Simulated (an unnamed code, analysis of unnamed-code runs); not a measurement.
# Migration in BaLiF3 (Pm-3m): H turning about F, charge +1, part 3 of 3

Aim: the barrier of one jump in BaLiF3 (Pm-3m) at charge +1: H turning about F. The model is a cell of 135 host atoms with 1 H put in; H is the atom that moves.

unnamed code; plane-wave PAW DFT, PBEsol; nudged elastic band between two relaxed defect structures at fixed charge in a uniform background.

So far, barrier forward (eV): step 4 (nudged elastic band, charge +1) 0.433.

### Step 5. Single point at the top of the path, PBEsol

A single point at the top of the band gives the levels near the gap and the populations there.

This step: plane-wave PAW DFT, PBEsol; single point of a defect supercell on a structure of the PBEsol path.

File qp1_c135k1s.top.probe/input.yaml:

```yaml
crystal:
  lattice:
    - [11.87583021, 0.0, 0.0]
    - [0.0, 11.87583021, 0.0]
    - [0.0, 0.0, 11.87583021]
  atoms:
    - { symbol: Ba, position: [0.00119067, 0.00031159, 0.00033995] }
    - { symbol: Li, position: [0.16562352, 0.16512504, 0.16515053] }
[... 64 atom lines left out ...]
    - { symbol: Li, position: [0.47113234, 0.48451541, 0.48454238] }
[... 1 atom line left out ...]
    - { symbol: F, position: [0.49849075, 0.49706084, 0.33267775] }
    - { symbol: F, position: [0.49845699, 0.33264612, 0.49705252] }
[... 3 atom lines left out ...]
    - { symbol: F, position: [0.5144983, 0.50299783, 0.65243339] }
[... 10 atom lines left out ...]
    - { symbol: F, position: [0.51451843, 0.65240341, 0.50306213] }
[... 26 atom lines left out ...]
    - { symbol: Li, position: [0.84249051, 0.50192181, 0.50194945] }
    - { symbol: F, position: [0.66053711, 0.50584153, 0.50590372] }
[... 2 atom lines left out ...]
    - { symbol: Ba, position: [0.66874356, 0.327452, 0.67189921] }
[... 9 atom lines left out ...]
    - { symbol: Ba, position: [0.66873124, 0.67186439, 0.32748928] }
[... 3 atom lines left out ...]
    - { symbol: F, position: [0.8314747, 0.66621206, 0.50175089] }
    - { symbol: Ba, position: [0.67600591, 0.68081408, 0.68083414] }
[... 4 atom lines left out ...]
    - { symbol: H, position: [0.59429012, 0.54310059, 0.54316569] }
total_charge: 1
basis:
  ecutwfc: 420
  xc_grid: 2
hamiltonian:
  xc: pbesol
kpoints:
  mp_grid: { grid: [1, 1, 1], shift: [0.25, 0.25, 0.25] }
scf:
  occupations: { method: fixed }
  max_iter: 150
output:
  forces: true
  eigenvalues: true
  eigenstates: { localisation: true }
  populations: true
  write_density: true
  write_potential: true
  volumetric_format: npy
  elf: true
checkpoint:
  write: "../qp1_c135k1s.top.probe.run"
  compress: false
  write_wavefunctions: false
  write_every: 100000
```

Run with:

```console
$ dft run input.yaml --threads 32 --pin off --max-ram 84787MiB --backend cuda --events-out ev --progress --plain --runs-dir out --max-vram 78GiB
```

Numbers of over 12 decimals in the logs are rounded to 6 here.

The program printed:

```text
[...]
Crystal: 136 atoms, lattice volume = 1674.912 Å³
Basis set: ecut = 420 eV, 32675 PW (Γ), exchange–correlation on 160×160×160 points (8 copies of the dense FFT grid, shifted against one another)
Bands: 595, of which v1, the nominal top of the filled ones, is band 459 counted from 1 (458 counted from 0)
Symmetry: 1 space group operations
[...]
k-points: 1
[...]
SCF iter   1: F=—  HF=-228879.864977 eV  |F-HF|=—  |Δ(HF+E_count)|=         —  Δρ=1.22e-2  dr2=1.61e0  ethr=1.77e-3  ⟨swp⟩=5.0  Hψ=2111  notcnv=0  defer=134
[...]
SCF iter   6: F=—  HF=-228879.385050 eV  |F-HF|=—  |Δ(HF+E_count)|=   3.04e-3  Δρ=2.43e-5  dr2=6.08e-6  ethr=1.55e-8  ⟨swp⟩=3.0  Hψ=1007  notcnv=0  defer=133
[...]
SCF iter   8: F=—  HF=-228879.384621 eV  |F-HF|=—  |Δ(HF+E_count)|=   5.37e-7  Δρ=8.20e-6  dr2=6.46e-7  ethr=4.35e-10  ⟨swp⟩=3.0  Hψ=1116  notcnv=0  defer=134
[...]
SCF iter  10: F=-228879.384622 eV  HF=-228879.384622 eV  |F-HF|=1.12e-8  |Δ(HF+E_count)|=   1.46e-8  Δρ=1.38e-6  dr2=1.76e-8  ethr=1.09e-11  ⟨swp⟩=23.0  Hψ=6579  notcnv=0
SCF 1 converged in 10 iterations: F = -228879.384622 eV  dr2 = 1.76e-8
[...]
SCF converged after 10 iterations
[...]
--- Löwdin populations: 136 sites ---
  site symbol       q [e]
     0     Ba      8.1509
     1     Li      2.3056
  [... 64 atoms left out ...]
    66     Li      2.2865
  [... 1 atom left out ...]
    68      F      7.7470
    69      F      7.7470
  [... 3 atoms left out ...]
    73      F      7.6948
  [... 10 atoms left out ...]
    84      F      7.6948
  [... 26 atoms left out ...]
   111     Li      2.2995
   112      F      7.4625
  [... 12 atoms left out ...]
   125     Ba      8.1560
  [... 4 atoms left out ...]
   130     Ba      8.1456
  [... 4 atoms left out ...]
   135      H      0.6149
  spilling = 0.008765 (of n_electrons = 918.000000)
```

Wall time 3.1 s (1 × NVIDIA GB200 with 32 threads of Arm Neoverse V2, shared host); peak memory 1.7 GiB; 20 s of CPU time.

Read from the output:

```yaml
free_energy: -228879.3846 eV
```

From eigenstates.tsv, first k-point; energies on the run's zero. The participation number counts the atoms that a state is spread over, of 136; bands count from 0.

| spin | band | energy (eV) | occupation | participation | largest share on | share |
| --- | --- | --- | --- | --- | --- | --- |
| both | 453 | 4.951 | 2.00 | 58.3 | F100 | 0.03 |
| both | 454 | 4.998 | 2.00 | 62.8 | F3 | 0.04 |
| both | 455 | 5.008 | 2.00 | 63.2 | F4 | 0.03 |
| both | 456 | 5.024 | 2.00 | 71.6 | F29 | 0.02 |
| both | 457 | 5.040 | 2.00 | 77.6 | F63 | 0.02 |
| both | 458 | 5.048 | 2.00 | 74.5 | F55 | 0.02 |
| both | 459 | 12.023 | 0.00 | 74.6 | Ba86 | 0.02 |
| both | 460 | 12.037 | 0.00 | 74.9 | Ba111 | 0.02 |
| both | 461 | 12.570 | 0.00 | 73.8 | Ba101 | 0.03 |
| both | 462 | 12.578 | 0.00 | 72.1 | Ba111 | 0.03 |
| both | 463 | 12.581 | 0.00 | 67.8 | Ba106 | 0.03 |

Under PBEsol at one point at (¼, ¼, ¼), the highest filled state is spread over 75 of 136 atoms, and the lowest empty one, 6.98 eV above it, is spread over 75 of 136 atoms.

Valence electrons by atom (Löwdin), nearest atoms first, with the excess over far atoms of the same element, which can also hold differences between inequivalent host sites (the log counts sites from 0):

| atom | distance from the centre (Å) | electrons | excess |
| --- | --- | --- | --- |
| H136 | 0.29 | 0.615 | - |
| F113 | 0.73 | 7.462 | -0.283 |
| Li67 | 1.80 | 2.287 | -0.019 |
| F85 | 1.87 | 7.695 | -0.051 |
| F74 | 1.87 | 7.695 | -0.051 |
| Ba131 | 2.67 | 8.146 | -0.008 |
| F69 | 2.70 | 7.747 | 0.002 |
| F70 | 2.70 | 7.747 | 0.002 |

The distance between the highest filled and the lowest empty level goes from 6.96 eV at the start to 6.98 eV at the top.

### Step 6. Results

```json
{"barrier forward": "0.43 eV", "barrier backward": "0.43 eV", "end less start": "0.00 eV", "hop length": "1.46 Å", "band iterations, as the log counts them": "7"}
```

What this shows: The top of the band lies 0.43 eV above the start and 0.43 eV above the end, which are alike in energy and neighbours. For hydrogen, zero-point energy and tunnelling change the rate much, so no rate follows from this barrier alone. At the top H136 stands 1.01 Å from its nearest F, 0.14 Å closer than at the start. The order of the top as a saddle was not checked for all atoms, so a bent path could be lower. No image-charge correction is applied; it largely cancels along a path if the charge stays localised alike. Keep in mind: one k-point off the zone centre stands for the whole zone; spin–orbit coupling, which can matter with heavy atoms, is left out.

[Logs are printed without paths, hosts, clocks, repeated set-up lines and the standing remarks that a program may print on its own settings, such as how far it seeks lower states.]

[Hosts, paths, dates, database ids (printed as entryN), source tags and the programs' standing remarks are cut or masked in the printed files.]
